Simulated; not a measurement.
# The substitutional impurity Mg_Ga in Ga2O3 (C2/m) at charge 0

Wanted: the geometry of Mg_Ga at charge 0 in Ga2O3 (C2/m), and the states that it brings. We take a cell of 120 host atoms with 1 Ga taken out and 1 Mg put in.

Program: an electronic-structure code. Level of theory: plane-wave PAW DFT, r2SCAN; relaxation and single points of a defect supercell. Results are calculated unless marked as measured.

## Step 1: Set-up

The cell holds 120 atoms: 47 Ga, 72 O and 1 Mg. Its edges and angles: a = 12.253 Å, b = 9.117 Å, c = 11.616 Å, α = 90.0°, β = 103.8°, γ = 90.0°. It derives from Ga2O3 (space group C2/m). Nearest the centre at fractional (0.591, 0.500, 0.397): Mg48 at 0.00 Å, O78 at 1.83 Å, O90 at 1.84 Å, O50 at 1.84 Å, O56 at 1.87 Å, Ga88 at 3.04 Å, Ga8 at 3.04 Å, Ga42 at 3.28 Å.

Known beforehand: the electronic dielectric constant, (4.07, 4.18, 4.18), and the static one, principal values (10.78, 10.83, 13.86), computed on the host (DFPT, PBEsol, on the r2SCAN cell), and a cell off the functional's own equilibrium shifts the ionic part.

The cell's shortest repeat is 9.1 Å.

Spin is on, and the cell's moment is fixed at 1 μB.

## Step 2: Relaxing the atoms, r2SCAN

Random displacements of about 0.05 Å break the site symmetry at the start, so that the relaxation can reach a distorted minimum if there is one. Forces are taken at one point at (¼, ¼, ¼). The electron count is odd, so at least one spin is unpaired; this run locks the moment at 1 μB.

q0_M1.relax/input.yaml reads:

```yaml
crystal:
  lattice:
    - [12.25319083, 0.0, -0.00523009]
    - [0.0, 9.11688287, 0.0]
    - [-2.76692459, 0.0, 11.28190484]
  atoms:
    - { symbol: Ga, position: [0.34129147, 0.0, 0.34277278] }
    - { symbol: Ga, position: [0.84129147, 0.16666667, 0.34277278] }
[... 2 atom lines left out ...]
    - { symbol: Ga, position: [0.4094761, 0.16666667, 0.10259635] }
[... 2 atom lines left out ...]
    - { symbol: Ga, position: [0.5905239, 0.16666667, 0.39740365] }
[... 1 atom line left out ...]
    - { symbol: O, position: [0.503746, 0.0, 0.37190185] }
[... 2 atom lines left out ...]
    - { symbol: O, position: [0.32666853, 0.16666667, 0.21823812] }
[... 2 atom lines left out ...]
    - { symbol: O, position: [0.67333147, 0.16666667, 0.28176188] }
[... 2 atom lines left out ...]
    - { symbol: O, position: [0.33580996, 0.16666667, 0.44544077] }
[... 18 atom lines left out ...]
    - { symbol: O, position: [0.66419004, 0.16666667, 0.55455923] }
[... 2 atom lines left out ...]
    - { symbol: Ga, position: [0.34129147, 0.33333333, 0.34277278] }
    - { symbol: Ga, position: [0.84129147, 0.5, 0.34277278] }
[... 1 atom line left out ...]
    - { symbol: Ga, position: [0.65870853, 0.33333333, 0.15722722] }
    - { symbol: Ga, position: [0.4094761, 0.5, 0.10259635] }
[... 2 atom lines left out ...]
    - { symbol: Mg, position: [0.5905239, 0.5, 0.39740365] }
[... 1 atom line left out ...]
    - { symbol: O, position: [0.503746, 0.33333333, 0.37190185] }
    - { symbol: O, position: [0.496254, 0.33333333, 0.12809815] }
[... 1 atom line left out ...]
    - { symbol: O, position: [0.32666853, 0.5, 0.21823812] }
    - { symbol: O, position: [0.82666853, 0.33333333, 0.21823812] }
[... 1 atom line left out ...]
    - { symbol: O, position: [0.67333147, 0.5, 0.28176188] }
[... 1 atom line left out ...]
    - { symbol: O, position: [0.66419004, 0.5, 0.05455923] }
    - { symbol: O, position: [0.33580996, 0.5, 0.44544077] }
    - { symbol: O, position: [0.83580996, 0.33333333, 0.44544077] }
[... 3 atom lines left out ...]
    - { symbol: Ga, position: [0.65870853, 0.33333333, 0.65722722] }
    - { symbol: Ga, position: [0.4094761, 0.5, 0.60259635] }
    - { symbol: Ga, position: [0.9094761, 0.33333333, 0.60259635] }
[... 4 atom lines left out ...]
    - { symbol: O, position: [0.496254, 0.33333333, 0.62809815] }
[... 2 atom lines left out ...]
    - { symbol: O, position: [0.82666853, 0.33333333, 0.71823812] }
[... 1 atom line left out ...]
    - { symbol: O, position: [0.67333147, 0.5, 0.78176188] }
[... 1 atom line left out ...]
    - { symbol: O, position: [0.66419004, 0.5, 0.55455923] }
[... 2 atom lines left out ...]
    - { symbol: Ga, position: [0.34129147, 0.66666667, 0.34277278] }
    - { symbol: Ga, position: [0.84129147, 0.83333333, 0.34277278] }
[... 1 atom line left out ...]
    - { symbol: Ga, position: [0.65870853, 0.66666667, 0.15722722] }
    - { symbol: Ga, position: [0.4094761, 0.83333333, 0.10259635] }
[... 2 atom lines left out ...]
    - { symbol: Ga, position: [0.5905239, 0.83333333, 0.39740365] }
[... 1 atom line left out ...]
    - { symbol: O, position: [0.503746, 0.66666667, 0.37190185] }
    - { symbol: O, position: [0.496254, 0.66666667, 0.12809815] }
[... 1 atom line left out ...]
    - { symbol: O, position: [0.32666853, 0.83333333, 0.21823812] }
    - { symbol: O, position: [0.82666853, 0.66666667, 0.21823812] }
[... 1 atom line left out ...]
    - { symbol: O, position: [0.67333147, 0.83333333, 0.28176188] }
[... 2 atom lines left out ...]
    - { symbol: O, position: [0.33580996, 0.83333333, 0.44544077] }
    - { symbol: O, position: [0.83580996, 0.66666667, 0.44544077] }
[... 3 atom lines left out ...]
    - { symbol: Ga, position: [0.65870853, 0.66666667, 0.65722722] }
[... 1 atom line left out ...]
    - { symbol: Ga, position: [0.9094761, 0.66666667, 0.60259635] }
[... 4 atom lines left out ...]
    - { symbol: O, position: [0.496254, 0.66666667, 0.62809815] }
[... 2 atom lines left out ...]
    - { symbol: O, position: [0.82666853, 0.66666667, 0.71823812] }
[... 3 atom lines left out ...]
    - { symbol: O, position: [0.66419004, 0.83333333, 0.55455923] }
[... 1 atom line left out ...]
    - { symbol: O, position: [0.83580996, 0.66666667, 0.94544077] }
  host:
    repeats: [1, 3, 2]
    atoms:
      - { symbol: Ga, position: [0.34129147, 0.0, 0.68554557] }
      - { symbol: Ga, position: [0.84129147, 0.5, 0.68554557] }
      # ... 18 more atoms of the perfect host
basis:
  ecutwfc: 500
  xc_grid: 2
hamiltonian:
  xc: r2scan
  pseudopotentials: { kind: paw, paw: { folder: soft_1 } }
kpoints:
  mp_grid: { grid: [1, 1, 1], shift: [0.25, 0.25, 0.25] }
magnetization:
  spin_polarized: true
  initial_magnetization: 1
  spin_locking: { lock_magnetization: hard }
scf:
  occupations: { method: fixed }
  max_iter: 100
output:
  forces: true
  charged_corrections:
    epsilon: [4.07, 4.18, 4.18]
    static_epsilon: [[11.02, 0.0, -0.83], [0.0, 10.83, 0.0], [-0.83, 0.0, 13.62]]
    defect_position: [0.590524, 0.5, 0.397404]
relax:
  f_tol: 0.02
  max_steps: 80
  random_displacement: { amplitude: 0.05, seed: 6408 }
checkpoint:
  write: "../q0_M1.relax.run"
  compress: false
  write_wavefunctions: true
  write_every: 100000
```

Launch:

```console
$ dft run input.yaml --threads 32 --pin off --max-ram 56524MiB --backend cuda --events-out ev --progress --plain --runs-dir out --max-vram 78GiB
```

The log of the run:

```text
Warning: This run holds its total moment fixed (magnetization.spin_locking.lock_magnetization: hard) and mixes its density by anderson or broyden (scf.mixing.algorithm, typed or taken by auto). Slabs  [...]
Engine: dft, aarch64-unknown-linux-gnu
[...]
Pseudopotential: Ga, paw, valence charge 13, recommended cutoff 500 eV (meta_gga), soft_1/Ga.paw
Pseudopotential: O, paw, valence charge 6, recommended cutoff 500 eV (meta_gga), soft_1/O.paw
Pseudopotential: Mg, paw, valence charge 10, recommended cutoff 500 eV (meta_gga), soft_1/Mg.paw
Functional definition: r2SCAN
[...]
Crystal: 120 atoms, lattice volume = 1260.180 Å³
Basis set: ecut = 500 eV, 32007 PW (Γ), exchange–correlation on 180×144×180 points (8 copies of the dense FFT grid, shifted against one another)
Bands: 647, of which v1, the nominal top of the filled ones, is band 527 counted from 1 (526 counted from 0)
[...]
k-points: 1
[...]
Functional: x = r2scan, c = r2scan; τ floored in thin density (d = 2e-4 eV/Å³)
SCF iter   1: F=—  HF=-221091.872526 eV  |F-HF|=—  |Δ(HF+E_count)|=         —  Δρ=6.59e-2 (↑6.50e-2 ↓6.59e-2)  dr2=1.07e2  dr2_τ=1.97e0  dr2_m=7.84e-2  M=1.000 μB ∫|m|=1.057 μB  β_m=1.20  ethr=3.10e-3 [...]
[...]
spin=Collinear: Resta preconditioning applied to the charge; magnetization (m = ρ↑ − ρ↓) channel mixes plain (no charge-response kernel on spin).
SCF iter   2: F=—  HF=-221076.098603 eV  |F-HF|=—  |Δ(HF+E_count)|=    1.58e1  Δρ=4.40e-2 (↑4.40e-2 ↓4.40e-2)  dr2=4.71e1  dr2_τ=1.78e-1  dr2_m=7.66e-2  M=1.000 μB ∫|m|=1.215 μB  β_m=1.20  ethr=3.10e- [...]
[...]
SCF 1 converged in 19 iterations: F = -221066.649357 eV  dr2 = 1.63e-6
[...]
SCF 8 converged in 16 iterations: F = -221069.634251 eV  dr2 = 4.14e-9
[...]
SCF 9 converged in 2 iterations: F = -221069.634251 eV  dr2 = 2.81e-9
[...]
```

Run time: 27 s. Hardware: 1 × NVIDIA GB200 with 32 threads of Arm Neoverse V2, shared host; peak memory 4 GiB.

Step by step:

| step | energy less that of the first step (eV) | largest force component (eV/Å) |
| --- | --- | --- |
| 1 | 0.0000 | 2.1640 |
| 2 | -1.9916 | 1.1878 |
| 3 | -2.8559 | 1.0211 |
| 4 | -2.8832 | 0.4368 |
| 5 | -2.9756 | 0.3286 |
| 6 | -2.9835 | 0.0588 |
| 7 | -2.9845 | 0.0284 |
| 8 | -2.9849 | 0.0104 |

The atoms that moved most (Å, from the sites as typed, ahead of the random displacement, the mean shift of all atoms taken out):

| atom | dx | dy | dz | length |
| --- | --- | --- | --- | --- |
| O56 | 0.078 | 0.000 | -0.091 | 0.120 |
| O50 | -0.033 | -0.045 | -0.047 | 0.073 |
| O90 | -0.034 | 0.045 | -0.043 | 0.071 |
| Mg48 | 0.053 | 0.000 | -0.032 | 0.062 |
| O78 | -0.009 | 0.000 | 0.060 | 0.061 |
| O54 | 0.036 | -0.029 | -0.004 | 0.047 |
| O94 | 0.035 | 0.029 | -0.004 | 0.046 |
| Ga44 | 0.030 | 0.018 | 0.008 | 0.036 |

The largest force component ends at 0.0104 eV/Å, within the tolerance of 0.02 eV/Å. The energy fell by 2.98 eV, counted from the randomly displaced start.

Neighbours of Mg48 at the end:

| atom | distance (Å) |
| --- | --- |
| O78 | 1.908 |
| O90 | 1.924 |
| O50 | 1.925 |
| O56 | 1.926 |
| Ga88 | 3.043 |
| Ga8 | 3.044 |
| Ga42 | 3.227 |
| O100 | 3.248 |
| O60 | 3.248 |

## Step 3: Single point

Defect states can disperse in a cell of this size, so the energy is taken again at a 2×2×2 shifted mesh, on the relaxed structure. This run also reports how far each state near the gap is spread, and the spin density at the nuclei.

The sampling is now a 2×2×2 shifted mesh.

q0_M1.point/input.yaml reads:

```yaml
crystal:
  checkpoint: "../q0_M1.relax.run"
  host: checkpoint
basis:
  ecutwfc: 500
  xc_grid: 2
hamiltonian:
  xc: r2scan
  pseudopotentials: { kind: paw, paw: { folder: soft_1 } }
kpoints:
  mp_grid: { grid: [2, 2, 2], shift: [0.5, 0.5, 0.5] }
magnetization:
  spin_polarized: true
  initial_magnetization: 1
  spin_locking: { lock_magnetization: hard }
scf:
  occupations: { method: fermi_dirac, width: 0.01 }
  max_iter: 100
output:
  forces: true
  eigenvalues: true
  charged_corrections:
    epsilon: [4.07, 4.18, 4.18]
    static_epsilon: [[11.02, 0.0, -0.83], [0.0, 10.83, 0.0], [-0.83, 0.0, 13.62]]
    defect_position: [0.590524, 0.5, 0.397404]
  eigenstates: { localisation: true }
  populations: true
  efg: {}
checkpoint:
  read: "../q0_M1.relax.run"
  write: "../q0_M1.point.run"
  compress: false
  write_wavefunctions: false
  write_every: 100000
```

The log of the run:

```text
[...]
crystal.checkpoint: the structure is that of <dir>, a `relax` run, at its step 8: its result, under r2scan at a charge of 0 e; 120 atoms read, 0 with a starting moment; crystal.structure_sha256 for th [...]
[...]
Crystal: 120 atoms, lattice volume = 1260.180 Å³
Basis set: ecut = 500 eV, 32007 PW (Γ), exchange–correlation on 180×144×180 points (8 copies of the dense FFT grid, shifted against one another)
Bands: 647, of which v1, the nominal top of the filled ones, is band 527 counted from 1 (526 counted from 0)
[...]
k-points: 4 of 8 (time reversal used)
[...]
SCF 1 converged in 14 iterations: F = -221069.627331 eV  dr2 = 7.79e-9
[...]
SCF converged after 14 iterations
[...]
--- Löwdin populations: 120 sites ---
[...]
spilling = 0.002731 (of n_electrons = 1053.000000)
[...]
```

It took 17 s on 1 × NVIDIA GB200 with 32 threads; peak memory 5.3 GiB; 4.5 min of CPU time.

Under r2SCAN at a 2×2×2 shifted mesh the largest force component on this structure is 0.02 eV/Å.

From eigenstates.tsv, first k-point; energies on the run's zero. The participation number counts the atoms that a state is spread over, of 120; bands count from 0.

| spin | band | energy (eV) | occupation | participation | largest share on | share |
| --- | --- | --- | --- | --- | --- | --- |
| down | 520 | 7.453 | 1.00 | 11.0 | O10 | 0.18 |
| down | 521 | 7.462 | 1.00 | 31.3 | O89 | 0.07 |
| down | 522 | 7.484 | 1.00 | 39.8 | O29 | 0.06 |
| down | 523 | 7.504 | 1.00 | 46.5 | O112 | 0.05 |
| down | 524 | 7.609 | 1.00 | 12.0 | O78 | 0.24 |
| down | 525 | 7.660 | 0.97 | 8.1 | O50 | 0.23 |
| down | 526 | 7.728 | 0.04 | 10.8 | O50 | 0.18 |
| down | 527 | 11.566 | 0.00 | 116.5 | Ga107 | 0.01 |
| down | 528 | 12.374 | 0.00 | 113.9 | Ga108 | 0.02 |
| down | 529 | 12.546 | 0.00 | 114.9 | Ga26 | 0.01 |
| down | 530 | 13.198 | 0.00 | 110.4 | Ga106 | 0.01 |
| up | 521 | 7.388 | 1.00 | 39.5 | O58 | 0.05 |
| up | 522 | 7.442 | 1.00 | 41.7 | O78 | 0.04 |
| up | 523 | 7.452 | 1.00 | 32.6 | O69 | 0.06 |
| up | 524 | 7.466 | 1.00 | 15.7 | O10 | 0.14 |
| up | 525 | 7.476 | 1.00 | 37.6 | O29 | 0.05 |
| up | 526 | 7.538 | 1.00 | 57.2 | O78 | 0.04 |
| up | 527 | 11.557 | 0.00 | 116.5 | Ga107 | 0.01 |
| up | 528 | 12.363 | 0.00 | 114.2 | Ga108 | 0.01 |
| up | 529 | 12.533 | 0.00 | 115.1 | Ga85 | 0.01 |
| up | 530 | 13.190 | 0.00 | 110.7 | Ga106 | 0.01 |
| up | 531 | 13.523 | 0.00 | 104.0 | Ga66 | 0.02 |

Under r2SCAN at the first k-point of a 2×2×2 shifted mesh, the highest filled state is spin down, spread over 8 of 120 atoms, and the lowest empty one, 0.07 eV above it, is spin down, spread over 11 of 120 atoms.

The largest moments in the atoms' spheres: O50 0.17, O90 0.16, O78 0.11, O51 0.07, O91 0.07, O59 0.04 μB.

Isotropic hyperfine couplings from the contact spin densities (Fermi contact term with core polarisation, no dipolar part), the largest:

| atom | isotope | distance from the centre (Å) | contact spin density (e/Å³) | A (MHz) |
| --- | --- | --- | --- | --- |
| Ga8 | 69Ga | 3.04 | -0.226 | -36.0 |
| Ga88 | 69Ga | 3.04 | -0.217 | -34.6 |
| Ga41 | 69Ga | 3.35 | -0.213 | -34.0 |
| Ga81 | 69Ga | 3.35 | -0.207 | -32.9 |
| Ga45 | 69Ga | 3.61 | -0.196 | -31.2 |
| Ga64 | 69Ga | 3.30 | -0.139 | -22.1 |
| Ga104 | 69Ga | 3.30 | -0.139 | -22.1 |
| O50 | 17O | 1.90 | 0.200 | -18.0 |
| O90 | 17O | 1.90 | 0.190 | -17.1 |
| Ga5 | 69Ga | 4.72 | -0.0887 | -14.1 |

From the caveats of place-levels on the r2SCAN run of this state at a 2×2×2 shifted mesh, each cut to its opening words:

- charge 0 (1 μB): flagged: stability check not made

## Step 4: Outcome

```json
{
  "charge": "0",
  "total moment": "1.00 μB, locked in the input",
  "energy gained in the first finished relaxation of this state as set up": "2.98 eV, from the randomly displaced start",
  "largest displacement from the ideal sites": "0.12 Å",
  "neighbours of Mg48": "O 1.91, O 1.92, O 1.92, O 1.93, Ga 3.04, Ga 3.04 Å",
  "move of Mg48 off its site": "0.06 Å",
  "highest filled state at the first k-point": "spin down, spread over 8 of 120 atoms",
  "lowest empty state at the first k-point": "0.07 eV above it, spin down, spread over 11 of 120 atoms",
  "largest moment in an atom's sphere": "0.17 μB on O50; 1 other comes within a tenth of that",
  "largest contact hyperfine coupling": "-36 MHz (69Ga, Ga8)"
}
```

In words: At charge 0 the cell relaxes by 2.98 eV from its start (a figure that depends in part on that start) in its first finished relaxation; after the last one (r2SCAN) atoms stand up to 0.12 Å from the ideal sites; at the first k-point the highest filled state is spread over 8 of 120 atoms and the lowest empty one lies 0.07 eV above it. place-levels (r2SCAN) holds charge 0 at 1 μB, and puts (+1/0) at -0.05 eV and (0/−1) at 0.28 eV above the valence top, with a gap of 3.04 eV. The energy fell by 2.985 eV from the randomly displaced start; against the sites as typed, O56 ends farthest off, by 0.12 Å, once the mean shift is taken out. What this leaves open: r2SCAN makes the gap too small and tends to spread out bound carriers.

[Logs are printed without paths, hosts, clocks, repeated set-up lines and the standing remarks that a program may print on its own settings, such as how far it seeks lower states.]

[Hosts, paths, dates, database ids (printed as entryN), source tags and the programs' standing remarks are cut or masked in the printed files.]

[A defect's name tells the site on which it was built; relaxed atoms can leave that site.]

[For some hosts the program warned that the k-mesh of the response run may be too coarse for force constants and the static dielectric constant; such warnings are not shown here.]
